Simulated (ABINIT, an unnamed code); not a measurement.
# CsLiMoO4 (F-43m): one GW calculation in two programs, part 2 of 3

Aim: repeat a many-body step on CsLiMoO4 (F-43m) in a second program.

ABINIT 10.8.3 and the unnamed code; LDA and many-body steps on it, plane waves. Known limits of the many-body steps: not at the basis limit; no spin-orbit coupling; coarse k mesh.

So far. Step 3 (Screening, 2×2×2 mesh, 122 bands, screening to 114.3 eV): Local fields lower ε∞ by 25 %. On a Γ-centred mesh this coarse the value itself is usually too large, while a short band sum pulls it down. Step 4 (ABINIT, norm-conserving, Godby-Needs plasmon pole): The gap on the mesh goes from 4.43 eV to 6.16 eV, a correction of +1.72 eV.

**6. ABINIT, norm-conserving, contour deformation**

This step: G0W0 on LDA, plane waves, norm-conserving pseudopotentials.

run.abi

```
acell 3*1.0 Angstrom
rprim 
  0.000000000000 4.196030970000 4.196030970000
  4.196030970000 -0.000000000000 4.196030970000
  4.196030970000 4.196030970000 0.000000000000
ntypat 4
znucl 55 3 42 8
natom 7
typat 1 2 3 4 4 4 4
xred 
  0.750000000000 0.750000000000 0.750000000000
  0.500000000000 0.500000000000 0.500000000000
  0.250000000000 0.250000000000 0.250000000000
  0.886367480000 0.371210840000 0.371210840000
  0.371210840000 0.371210840000 0.886367480000
  0.371210840000 0.886367480000 0.371210840000
  0.371210840000 0.371210840000 0.371210840000
pp_dirpath "pseudos"
pseudos "Cs.upf, Li.upf, Mo.upf, O.upf"
ecut 36
ngkpt 2 2 2
nshiftk 1
shiftk 0 0 0
kptopt 1
chksymbreak 0
istwfk *1
occopt 1
irdwfk 1
optdriver 4
nband 122
gwcalctyp 2
ecutsigx 36
symsigma 1
nkptgw 3
kptgw 
  0.5000000000 0.0000000000 0.0000000000
  0.5000000000 0.5000000000 0.0000000000
  0.0000000000 0.0000000000 0.0000000000
bdgw 
  23 27
  24 27
  23 28
ecuteps 4.2
irdscr 1
indata_prefix "in"
outdata_prefix "out"
tmpdata_prefix "tmp"
```

Launch:

```bash
$ OMP_NUM_THREADS=1 mpirun -n 4 abinit run.abi > log
```

The program printed:

```text
.Version 10.8.3 of ABINIT. v10.8.2 released Aug 2026.

 Symmetries : space group F-4 3 m (#216); Bravais cF (face-center cubic)
[... echo of the input left out ...]
== DATASET  1 ==================================================================
-   mpi_nproc: 4, omp_nthreads: 1 (-1 if OMP is not activated)

--- !DatasetInfo
iteration_state: {dtset: 1, }
dimensions: {natom: 7, nkpt: 3, mband: 122, nsppol: 1, nspinor: 1, nspden: 1, mpw: 10326, }
cutoff_energies: {ecut:  36.0, pawecutdg:  -1.0, }
electrons: {nelect:   5.00000000E+01, charge:   0.00000000E+00, occopt:   1.00000000E+00, tsmear:   1.00000000E-02, }

 SIGMA: Calculation of the GW corrections

 Based on a program developped by R.W. Godby, V. Olevano, G. Onida, and L. Reining.
 Incorporated in ABINIT by V. Olevano, G.-M. Rignanese, and M. Torrent.
.Using double precision arithmetic ; gwpc =  8

[... cell and pseudopotentials left out ...]
--------------------------------------------------------------------------------

 ==== K-mesh for the wavefunctions ====
 Number of points in the irreducible wedge :     3
[... list of points left out ...]
 Together with 24 symmetry operations and time-reversal symmetry
 yields     8 points in the full Brillouin Zone.

 ==== Q-mesh for screening function ====
 Number of points in the irreducible wedge :     3
[... list of points left out ...]
 Together with 24 symmetry operations and time-reversal symmetry
 yields     8 points in the full Brillouin Zone.

 vcoul_init : cutoff-mode = AUXILIARY_FUNCTION
 q-points for optical limit:   1
     1)      0.000010    0.000020    0.000030
 setmesh: FFT mesh size selected  =    64x   64x   64
          total number of points  =       262144

 Number of electrons calculated from density =   50.0000; Expected =   50.0000
[...]
Perturbative Calculation

--- !SelfEnergy_ee
iteration_state: {dtset: 1, }
kpoint     : [   0.500,    0.000,    0.000, ]
spin       : 1
KS_gap     :    4.811
QP_gap     :    7.930
Delta_QP_KS:    3.119
data: !SigmaeeData |
     Band     E0 <VxcDFT>   SigX SigC(E0)      Z dSigC/dE  Sig(E)    E-E0       E
       23  -0.533 -18.332 -23.077   4.094   0.755  -0.324 -18.823  -0.491  -1.024
       23   0.000   0.000   0.000  -0.000   0.000   0.000  -0.000  -0.000  -0.000
       24  -0.533 -18.332 -23.077   4.094   0.755  -0.324 -18.823  -0.491  -1.024
[...]
--- !SelfEnergy_ee
iteration_state: {dtset: 1, }
kpoint     : [   0.500,    0.500,    0.000, ]
spin       : 1
KS_gap     :    4.791
QP_gap     :    7.811
Delta_QP_KS:    3.021
data: !SigmaeeData |
     Band     E0 <VxcDFT>   SigX SigC(E0)      Z dSigC/dE  Sig(E)    E-E0       E
[...]
--- !SelfEnergy_ee
iteration_state: {dtset: 1, }
kpoint     : [   0.000,    0.000,    0.000, ]
spin       : 1
KS_gap     :    4.493
QP_gap     :    6.180
Delta_QP_KS:    1.687
data: !SigmaeeData |
     Band     E0 <VxcDFT>   SigX SigC(E0)      Z dSigC/dE  Sig(E)    E-E0       E
[...]
28   4.580 -18.723 -13.157  -2.198   0.794  -0.259 -16.049   2.674   7.255
       28   0.000   0.000   0.000  -0.000   0.000   0.000  -0.000  -0.000  -0.000

 New Fermi energy :        9.607249E-02 Ha ,    2.614266E+00 eV

 === QP Band Gaps ===
  >>>> For spin  1
   Minimum direct gap =   6.1796 [eV], located at k-point      :   0.0000  0.0000  0.0000
   Fundamental gap    =   6.1744 [eV], Top of valence bands at :   0.5000  0.0000  0.0000
                                       Bottom of conduction at :   0.0000  0.0000  0.0000

== END DATASET(S) ==============================================================
================================================================================

 -outvars: echo values of variables after computation  --------
           etotal      0.0000000000E+00
            nband         122
             nkpt           3
          spgroup         216
 [... the other variables as echoed above ...]

 Calculation completed.
```

Numbers from this step:

```
G0W0 gap on the points computed              : 6.175 eV
starting gap on the mesh                     : 4.433 eV
k of the valence top                         : 0.5, 0, 0
k of the conduction bottom                   : 0, 0, 0
Z at the valence top                         : 0.754
Z at the conduction bottom                   : 0.871
least direct G0W0 gap on the computed points : 6.18 eV
```

Against G0W0 in ABINIT (2×2×2 mesh, 122 bands, screening to 114.3 eV, Godby-Needs plasmon pole), the gap moves by +0.018 eV.

**7. The unnamed code, norm-conserving, Godby-Needs plasmon pole**

This step: unnamed code; G0W0 on LDA, plane waves, norm-conserving pseudopotentials.

G0W0 replaces the xc potential by the self-energy, built once from these orbitals. Only a window of levels is corrected, while the sums run over the empty bands that the input names.

input.yaml

```yaml
crystal:
  lattice:
    - [0.0, 4.19603097, 4.19603097]
    - [4.19603097, 0.0, 4.19603097]
    - [4.19603097, 4.19603097, 0.0]
  atoms:
    - { symbol: Cs, position: [0.75, 0.75, 0.75] }
    - { symbol: Li, position: [0.5, 0.5, 0.5] }
    - { symbol: Mo, position: [0.25, 0.25, 0.25] }
    - { symbol: O, position: [0.88636748, 0.37121084, 0.37121084] }
    - { symbol: O, position: [0.37121084, 0.37121084, 0.88636748] }
    - { symbol: O, position: [0.37121084, 0.88636748, 0.37121084] }
    - { symbol: O, position: [0.37121084, 0.37121084, 0.37121084] }
kpoints:
  mp_grid: { grid: [2, 2, 2] }
hamiltonian:
  xc: lda
  pseudopotentials: { kind: nc, accuracy: standard }
scf:
  occupations: { method: fixed }
gw:
  n_empty_bands: 97
  ecut_chi: 114.29
  qp_bands: [v2, c2]
  qp_kpoints: [[0.5, 0.0, 0.0], [0.5, 0.5, 0.0], [0.0, 0.0, 0.0]]
  screening: { model: godby_needs }
  pair_densities: pseudo
  plasmon_pole_fit_frequency: 21.6008
basis:
  ecutwfc: 979.61
```

Launch:

```bash
$ dft run input.yaml --threads 4 --pin off --max-ram 7372MiB --backend cpu --events-out ev --progress --plain --runs-dir out
```

The program printed:

```text
Warning: basis.ecutwfc = 979.61 eV is below the records' recommended 1142.878222 eV, and the density's cutoff is lower with it unless basis.ecutrho_ratio is high enough to keep the records' density cutoff: compare with a run at a higher cutoff
Engine: dft, aarch64-unknown-linux-gnu
Pseudopotentials: kind: nc
Pseudopotential: Cs, nc, valence charge 9, recommended cutoff 653.07327 eV (normal), Cs.nc.paw (PseudoDojo's, or run here from an input of PseudoDojo's; its table is named by hamiltonian.pseudopotentials.accuracy)
Pseudopotential: Li, nc, valence charge 3, recommended cutoff 1006.821291 eV (normal), Li.nc.paw (PseudoDojo's, or run here from an input of PseudoDojo's; its table is named by hamiltonian.pseudopotentials.accuracy)
Pseudopotential: Mo, nc, valence charge 14, recommended cutoff 1088.45545 eV (normal), Mo.nc.paw (PseudoDojo's, or run here from an input of PseudoDojo's; its table is named by hamiltonian.pseudopotentials.accuracy)
Pseudopotential: O, nc, valence charge 6, recommended cutoff 1142.878222 eV (normal), O.nc.paw (PseudoDojo's, or run here from an input of PseudoDojo's; its table is named by hamiltonian.pseudopotentials.accuracy)
Functional definition: SPW92
  exchange = slater_x
  correlation = pw_c
Crystal: 7 atoms, lattice volume = 147.756 Å³
Basis set: ecut = 979.61 eV, 10177 PW (Γ)
Bands: 32, of which v1, the nominal top of the filled ones, is band 25 counted from 1 (24 counted from 0)
Symmetry: 24 space group operations
Space group: F-43m (ITA 216), of the structure as read, at distance tolerance 5.3e-5 Å
k-points: 3 of 8
Non-local potential: Cs, projectors of the file, l = 0: 2, l = 1: 2, l = 2: 2, l = 3: 2
Non-local potential: Li, projectors of the file, l = 0: 2, l = 1: 2
Non-local potential: Mo, projectors of the file, l = 0: 2, l = 1: 2, l = 2: 2
Non-local potential: O, projectors of the file, l = 0: 2, l = 1: 2, l = 2: 1
Initial density: superposition of atomic densities (chi_scale 0.1, normalization cell, long waves kept (reshape's long-wave potential 0.00 eV rms))
Initial wavefunctions: pseudopotential atomic-orbital guess
Functional: x = slater, c = lda
SCF iter   1: F=—  HF=-4553.289466 eV  |F-HF|=—  |Δ(HF+E_count)|=         —  Δρ=7.91e-2  dr2=1.59e1  ethr=3.10e-3  ⟨swp⟩=5.3  Hψ=395  notcnv=0  defer=7
preconditioner: auto → Resta (q_TF=auto, 2.278 Å⁻¹)  ε∞=3.3  [insulator: Δε(μ)=4.801 eV  Ē_g=12.456 eV  n_scr=26 (ndim 8)  ℏωp=18.8 eV  f_vac=0.102  ε∞_Penn≈3.3]
SCF iter   2: F=—  HF=-4550.298467 eV  |F-HF|=—  |Δ(HF+E_count)|=    2.99e0  Δρ=5.63e-2  dr2=3.89e0  ethr=3.10e-3  ⟨swp⟩=5.3  Hψ=288  notcnv=0  defer=13
SCF iter   3: F=—  HF=-4549.575900 eV  |F-HF|=—  |Δ(HF+E_count)|=   7.23e-1  Δρ=1.82e-2  dr2=7.43e-1  ethr=3.10e-3  ⟨swp⟩=3.0  Hψ=182  notcnv=0  defer=14
SCF iter   4: F=—  HF=-4549.340149 eV  |F-HF|=—  |Δ(HF+E_count)|=   2.36e-1  Δρ=5.56e-3  dr2=6.99e-2  ethr=1.49e-3  ⟨swp⟩=2.3  Hψ=146  notcnv=0  defer=14
SCF iter   5: F=—  HF=-4549.327743 eV  |F-HF|=—  |Δ(HF+E_count)|=   1.24e-2  Δρ=2.14e-3  dr2=1.34e-2  ethr=1.40e-4  ⟨swp⟩=3.0  Hψ=176  notcnv=0  defer=14
SCF iter   6: F=—  HF=-4549.327742 eV  |F-HF|=—  |Δ(HF+E_count)|=   4.24e-7  Δρ=5.86e-4  dr2=7.47e-4  ethr=2.68e-5  ⟨swp⟩=3.7  Hψ=168  notcnv=0  defer=14
SCF iter   7: F=—  HF=-4549.328002 eV  |F-HF|=—  |Δ(HF+E_count)|=   2.59e-4  Δρ=1.24e-4  dr2=4.38e-5  ethr=1.49e-6  ⟨swp⟩=2.3  Hψ=162  notcnv=0  defer=14
SCF iter   8: F=—  HF=-4549.328102 eV  |F-HF|=—  |Δ(HF+E_count)|=   1.00e-4  Δρ=3.82e-5  dr2=3.81e-6  ethr=8.76e-8  ⟨swp⟩=2.0  Hψ=126  notcnv=0  defer=14
SCF iter   9: F=—  HF=-4549.328104 eV  |F-HF|=—  |Δ(HF+E_count)|=   2.28e-6  Δρ=8.17e-6  dr2=1.42e-7  ethr=7.61e-9  ⟨swp⟩=2.0  Hψ=139  notcnv=0  defer=14
SCF iter  10: F=-4549.328104 eV  HF=-4549.328104 eV  |F-HF|=5.55e-11  |Δ(HF+E_count)|=   4.90e-8  Δρ=1.64e-6  dr2=3.36e-9  ethr=2.00e-10  ⟨swp⟩=12.3  Hψ=437  notcnv=0
SCF 1 converged in 10 iterations: F = -4549.328104 eV  dr2 = 3.36e-9
NSCF: frozen V_eff on 3 k-points
G₀W₀ screening: q 1/3
[... further progress lines ...]
NSCF: frozen V_eff on 1 k-points
NSCF: frozen V_eff on 1 k-points
SCF converged after 10 iterations
Free energy (F): -4549.328104 eV
Harris-Foulkes:  -4549.328104 eV  (|F-HF|=5.55e-11)
Internal energy: -4549.328104 eV  (E = F + TS)
E sigma→0 (E₀):  -4549.328104 eV
Fermi energy:    1.732782 eV
--- Per-component energies (eV) ---
  E_band       = -559.017858
  E_kinetic    = 2075.664057
  E_local      = -5223.765198  (includes V_loc(G=0)·N_el)
  E_nonlocal   = -79.715349
  E_hartree    = 1822.146451
  E_xc         = -954.261767
  E_vxc        = -975.494228  (∫ρ·V_xc dr)
  E_ewald      = -2189.396299
  E_smearing   = -0.000000  (= −TS)
  E_closure    = 0.000000  (closes the sum)
  Σ components = -4549.328104   (vs F -4549.328104, Δ=0.00e0)
--- Band table (eV) ---
  k-point 0: bands = [... 21 lower, 0.4465, 1.7277, 1.7277, 1.7277, 6.2201, 6.3632, 6.3632, 8.4719, ... 3 higher]
  k-point 1: bands = [... 21 lower, 0.8875, 1.2497, 1.2497, 1.7328, 6.5439, 6.5439, 7.4806, 8.2142, ... 3 higher]
  k-point 2: bands = [... 21 lower, 1.2183, 1.2393, 1.3749, 1.3749, 6.1661, 6.7997, 7.6842, 8.1521, ... 3 higher]
--- G₀W₀: ω_p = 21.6008 eV, 8 q-points, 97 empty bands' worth ---
  eigenvalues of the whole cell's RPA ε∞ on this k-mesh (on a slab, of 1 + 4πα/V) = 2.4834, 2.4834, 2.4834; static W/v taken at q = 0 is 0.402682
  GN-PPA: 354508/1350553 pairs with Re ω̃² < 0 across q-mesh
  bands read: the sum over 122 bands ends inside a degenerate multiplet in 1 slot, whose members it reads at an even weight; the widest, k=0: bands 121 to 123 (counted from 1) at 2/3 each
    ik  band        ε_KS         Σx   Σc(E_QP)       V_xc       Z   E_QP_lin       E_QP  E_QP is
     0    24      1.7277   -24.4876     4.5605   -19.1788  0.7665     0.9749     0.9795  root
     0    25      1.7277   -24.4876     4.5605   -19.1788  0.7665     0.9749     0.9795  root
     0    26      6.2201    -2.9669    -2.9353    -6.9872  0.8739     7.3111     7.3051  root
     0    27      6.3632   -13.1574    -3.0329   -18.7223  0.8050     8.9346     8.8951  root
     1    24      1.2497   -23.7149     4.5553   -18.3319  0.7682     0.4161     0.4219  root
     1    25      1.7328   -24.5066     4.5637   -19.1954  0.7665     0.9807     0.9853  root
     1    26      6.5439   -13.7021    -2.9676   -19.2327  0.8005     9.1474     9.1067  root
     1    27      6.5439   -13.7021    -2.9676   -19.2327  0.8005     9.1474     9.1067  root
     2    24      1.3749   -23.9546     4.5418   -18.6090  0.7683     0.5656     0.5710  root
     2    25      1.3749   -23.9546     4.5418   -18.6090  0.7683     0.5656     0.5710  root
     2    26      6.1661   -12.0732    -3.0335   -17.5083  0.8129     8.6022     8.5676  root
     2    27      6.7997   -14.1414    -3.0367   -19.8091  0.7959     9.4750     9.4308  root
```

Wall time 11 s (4 threads); peak memory 0.75 GiB; 35 s of CPU time.

Numbers from this step:

```
G0W0 gap on the points computed : 6.320 eV
starting gap on the mesh        : 4.433 eV
Z at the valence top            : 0.7665
Z at the conduction bottom      : 0.8739
k of the valence top            : 0, 0, -0.5
k of the conduction bottom      : 0, 0, 0
gap by the linearised equation  : 6.330 eV
```

Against G0W0 in ABINIT (2×2×2 mesh, 122 bands, screening to 114.3 eV, Godby-Needs plasmon pole), the gap moves by +0.163 eV.

(Part 2 of 3 ends here.)

[Paths, hosts, dates, memory and timing lines, banners, echoed tables and standing remarks are left out of the program output.]

[Logs are printed without paths, hosts, clocks, repeated set-up lines and the standing remarks that a program may print on its own settings, such as how far it seeks lower states.]

[Runs of the session that timed out or met a known fault of the program may be left out.]

[Hosts, paths, dates, database ids (printed as entryN), source tags and the programs' standing remarks are cut or masked in the printed files.]

[G0W0 gaps are taken among the corrected bands and points alone; a level outside them can change the order at an edge.]

[Where the unnamed code stands beside ABINIT at settings called matched, ABINIT's density can come from a denser mesh and the files from another edition; pairs whose starting gaps differed by over 0.03 eV were left out, so agreement reads better than it is.]
